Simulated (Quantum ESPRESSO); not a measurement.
Entries from a set of simulations; values are calculated unless marked as measured.

```
! title: Magnetic state of CrCl3 from several starts
! method: PBEsol with U = 3.5 eV on Cr d (ortho-atomic projectors); plane waves with GBRV 1.5 PBEsol potentials, no spin-orbit coupling (and 1 further level or step)
! program: Quantum ESPRESSO 7.5
! settings of one run: GBRV 1.5 PBEsol, potential files Cr: cr_pbesol_v1.5.uspp.F.UPF, Cl: cl_pbesol_v1.4.uspp.F.UPF, cutoff 544.23 eV, 4×4×4 k-mesh, 50 bands, fermi-dirac occupations, smearing width 0.05 eV, collinear spin, SCF threshold 1.60e-8, Hubbard form dudarev, Hubbard projectors ortho-atomic, mesh matched on, starting moments 3 3 0 0 0 0 0 0 μB
! cost: 2 runs, 2.8 min in all on 4 MPI ranks of Intel Xeon Platinum 8488C (Sapphire Rapids), shared host (the runs of this entry)
! notes: The run is spin-polarised, with a total moment of 6.00 μB a cell (absolute 7.10).
! lowest state found: ferromagnetic (from ferro ++)
! largest site moment: 2.84 μB
! next state with moments: antiferromagnetic, 20.7 meV a seeded atom higher
CELL_PARAMETERS angstrom
2.99806 1.73093 5.96174
-2.99806 1.73093 5.96174
0.00000 -3.46186 5.96174
ATOMIC_POSITIONS crystal
Cr 0.33347 0.33347 0.33347
Cr 0.66653 0.66653 0.66653
Cl 0.71899 0.07438 0.43065
Cl 0.92562 0.56935 0.28101
Cl 0.07438 0.43065 0.71899
Cl 0.56935 0.28101 0.92562
Cl 0.28101 0.92562 0.56935
Cl 0.43065 0.71899 0.07438
```

[Logs and program files are shortened in this print: banners, set-up blocks, solver, clock and traceback lines can be left out without a mark of their own.]

[Logs are printed without paths, hosts, clocks, repeated set-up lines and the standing remarks that a program may print on its own settings, such as how far it seeks lower states.]

[Hosts, paths, dates, database ids (printed as entryN), source tags and the programs' standing remarks are cut or masked in the printed files.]

[Where a cell is said to come from a database of computed structures, the database is the Materials Project.]
